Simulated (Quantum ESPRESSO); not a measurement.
## AlAs (F-43m): the LO frequency by hand

How high does the longitudinal optical mode of AlAs (F-43m) lie, given the transverse one, the Born charge and ε∞?

Program: Quantum ESPRESSO 7.5. Level of theory: DFT LDA, scalar-relativistic, plane waves, PseudoDojo norm-conserving pseudopotentials. Results are calculated unless marked as measured.

### Step 1. Set-up

Symmetry: F-43m, No. 216, cubic system. The conventional cell has a = 5.623 Å, b = 5.623 Å, c = 5.623 Å, α = 90.00°, β = 90.00°, γ = 90.00°. Nearest to Al lie 4 As at 2.43 Å. Nearest to As lie 4 Al at 2.43 Å. Farther neighbours are not listed.

Structure file:

```cif
data_structure
_symmetry_space_group_name_H-M 'P 1'
_symmetry_Int_Tables_number 1
_cell_length_a 3.9758
_cell_length_b 3.9758
_cell_length_c 3.9758
_cell_angle_alpha 60.000
_cell_angle_beta 60.000
_cell_angle_gamma 60.000
_cell_volume 44.44
loop_
_atom_site_label
_atom_site_type_symbol
_atom_site_fract_x
_atom_site_fract_y
_atom_site_fract_z
_atom_site_occupancy
Al1 Al 0.00000 0.00000 0.00000 1
As2 As 0.25000 0.25000 0.25000 1
```

This is the cell after its relaxation at this level of theory, not the database cell from which that began.

### Step 2. What the response run gave

A linear-response run on the relaxed cell, with the response to an electric field; only its zone-centre results are used. Cutoff 80 Ry, k mesh 12×12×12.

The log of the run:

```text
[banners, grids, parts of the stress and lines that vanish by symmetry left out]
Program PHONON v.7.5
     Reading xml data from directory:

[...]
Exchange-correlation= PW
                           (   1   4   0   0   0   0   0)
[...]
kinetic-energy cut-off    =      80.0000  Ry
     charge density cut-off    =     320.0000  Ry
     convergence threshold     =      1.0E-18
[...]
Exchange-correlation= PW
                           (   1   4   0   0   0   0   0)
[...]
q = (   0.0000000   0.0000000   0.0000000 )
     25 Sym.Ops. (with q -> -q+G )
     G cutoff =  457.5578  (  29003 G-vectors)     FFT grid: ( 45, 45, 45)
     number of k points=    72
[...]
Mode symmetry, T_d (-43m)  point group:
[...]
Dielectric constant
[...]
End of electric fields calculation
          Dielectric constant in cartesian axis
          (       9.449543992      -0.000000000      -0.000000000 )
          (      -0.000000000       9.449543992       0.000000000 )
          (      -0.000000000       0.000000000       9.449543992 )
          Effective charges (d Force / dE) in cartesian axis without acoustic sum rule applied (asr)
           atom    1  Al    Mean Z*:        2.12958
      Ex  (        2.12958        0.00000        0.00000 )
      Ey  (       -0.00000        2.12958        0.00000 )
      Ez  (        0.00000        0.00000        2.12958 )
           atom    2  As    Mean Z*:       -2.13634
      Ex  (       -2.13634        0.00000        0.00000 )
      Ey  (        0.00000       -2.13634        0.00000 )
      Ez  (        0.00000        0.00000       -2.13634 )
          Effective charges Sum: Mean:       -0.00676
[...]
Effective charges (d Force / dE) in cartesian axis with asr applied:
           atom    1  Al    Mean Z*:        2.13296
[...]
atom    2  As    Mean Z*:       -2.13296
[...]
Representation #   1 modes #   1   2   3
[...]
End of self-consistent calculation
     Convergence has been achieved
     Representation #   2 modes #   4   5   6
[...]
End of self-consistent calculation
     Convergence has been achieved
[...]
Dielectric constant in cartesian axis
          (       9.449543992      -0.000000000      -0.000000000 )
          (      -0.000000000       9.449543992       0.000000000 )
          (      -0.000000000       0.000000000       9.449543992 )
          Effective charges (d Force / dE) in cartesian axis without acoustic sum rule applied (asr)
           atom    1  Al    Mean Z*:        2.12958
      Ex  (        2.12958        0.00000        0.00000 )
      Ey  (       -0.00000        2.12958        0.00000 )
      Ez  (        0.00000        0.00000        2.12958 )
           atom    2  As    Mean Z*:       -2.13634
      Ex  (       -2.13634        0.00000        0.00000 )
      Ey  (        0.00000       -2.13634        0.00000 )
      Ez  (        0.00000        0.00000       -2.13634 )
          Effective charges Sum: Mean:       -0.00676
[...]
Effective charges (d Force / dE) in cartesian axis with asr applied:
           atom    1  Al    Mean Z*:        2.13296
[...]
atom    2  As    Mean Z*:       -2.13296
[...]
q = (    0.000000000   0.000000000   0.000000000 )
[...]
freq (    1) =       0.123482 [THz] =       4.118913 [cm-1]
     freq (    2) =       0.123482 [THz] =       4.118913 [cm-1]
     freq (    3) =       0.123482 [THz] =       4.118913 [cm-1]
     freq (    4) =      10.769297 [THz] =     359.225071 [cm-1]
     freq (    5) =      10.769297 [THz] =     359.225071 [cm-1]
     freq (    6) =      10.769297 [THz] =     359.225071 [cm-1]
[...]
Mode symmetry, T_d (-43m)  point group:
     freq (   1-   3) =          4.1  [cm-1]   --> T_2  G_15 P_4   I+R
     freq (   4-   6) =        359.2  [cm-1]   --> T_2  G_15 P_4   I+R

   JOB DONE.
```

| quantity | value |
| --- | --- |
| cell volume Ω (Å³) | 44.440 |
| mass of Al (u) | 26.982 |
| mass of As (u) | 74.922 |
| Born charge of Al, raw (e) | 2.130 |
| Born charge of As, raw (e) | -2.136 |
| ε∞ | 9.450 |
| ω(TO) after the sum rule (cm⁻¹) | 359.2 |

### Step 3. The calculation

The charges must sum to zero over the cell; taking off their mean, -0.003 e, leaves Z* = 2.133 e on Al. In the polar mode Al moves against As, so the reduced mass is μ = 26.98 × 74.92 / 101.90 = 19.837 u.

A longitudinal wave builds up a field that adds to the restoring force: ω(LO)² = ω(TO)² + 4π Z*² / (μ Ω ε∞), in Hartree atomic units. With μ = 36161 electron masses and Ω = 299.89 bohr³ the second term is 5.5789e-07 Ha², or 26873 cm⁻² (1 Ha = 219474.6 cm⁻¹).

So ω(LO) = √(129032 + 26873) = 394.8 cm⁻¹, and by the Lyddane-Sachs-Teller relation ε₀ = ε∞ (ω(LO)/ω(TO))² = 11.42.

### Step 4. Check against the program

The analysis program adds the same non-analytic term to the full matrix, here for q along (1 0 0).

The log of the run:

```text
[banner, memory and clock lines left out]
Program DYNMAT v.7.5

     Reading Dynamical Matrix from file g.dyn
     ...Force constants read
     ...epsilon and Z* read

     Polarizability (A^3 units)
     multiply by 0.262019 for Clausius-Mossotti correction
        29.881017   -0.000000   -0.000000
        -0.000000   29.881017    0.000000
        -0.000000    0.000000   29.881017

     IR activities are in (D/A)^2/amu units

# mode   [cm-1]    [THz]      IR
    1     -0.00   -0.0000    0.0000
    2      0.00    0.0000    0.0000
    3      0.00    0.0000    0.0000
    4    359.21   10.7689    5.2911
    5    359.21   10.7689    5.2911
    6    394.85   11.8373    5.2911
```

ε₀ comes from the program's run without a direction of q.

| quantity | by hand | program |
| --- | --- | --- |
| ω(LO) (cm⁻¹) | 394.8 | 394.9 |
| ε₀ | 11.42 | 11.42 |

### Step 5. Outcome

| Item | Value |
| --- | --- |
| TO mode | 359.2 cm⁻¹ |
| LO mode | 394.9 cm⁻¹ |
| static dielectric constant | 11.42 |

The LO mode of AlAs (F-43m) lies at 395 cm⁻¹, 36 cm⁻¹ above the TO mode; the formula meets the program within 0.1 cm⁻¹, as it must for a cubic crystal with one polar mode. ω(LO)² − ω(TO)² goes with Z*²/ε∞: an error of 5 % in ε∞ would move the LO mode by 1.6 cm⁻¹, and semilocal functionals tend to overestimate ε∞. These are harmonic values at zero temperature, at the volume of this functional, for the structure held cubic; stability elsewhere in the zone is no part of this calculation.

Wall times in the study that this comes from, which may hold more runs than are used here (LDA, AlAs, 2 atoms, k-mesh 12×12×12, cutoff 80 Ry), on shared hosts:

| program | run | hardware | runs | wall time |
| --- | --- | --- | --- | --- |
| Quantum ESPRESSO's pw.x | SCF | 8 MPI ranks of Intel Xeon at 2.70GHz | 1 | 16 s |
| Quantum ESPRESSO's ph.x | phonons by linear response | 8 MPI ranks of Intel Xeon at 2.70GHz | 1 | 3.8 min |
| Quantum ESPRESSO's dynmat.x | zone-centre modes, IR and Raman | 1 thread of Intel Xeon at 2.70GHz | 2 | 0.72 to 0.75 s each |

Each time is that of one step. Some steps read the files of earlier runs, which need not all be listed here.

[Host names and launcher messages were left out of these logs when they were recorded.]

[Logs are printed without paths, hosts, clocks, repeated set-up lines and the standing remarks that a program may print on its own settings, such as how far it seeks lower states.]

[Hosts, paths, dates, database ids (printed as entryN), source tags and the programs' standing remarks are cut or masked in the printed files.]
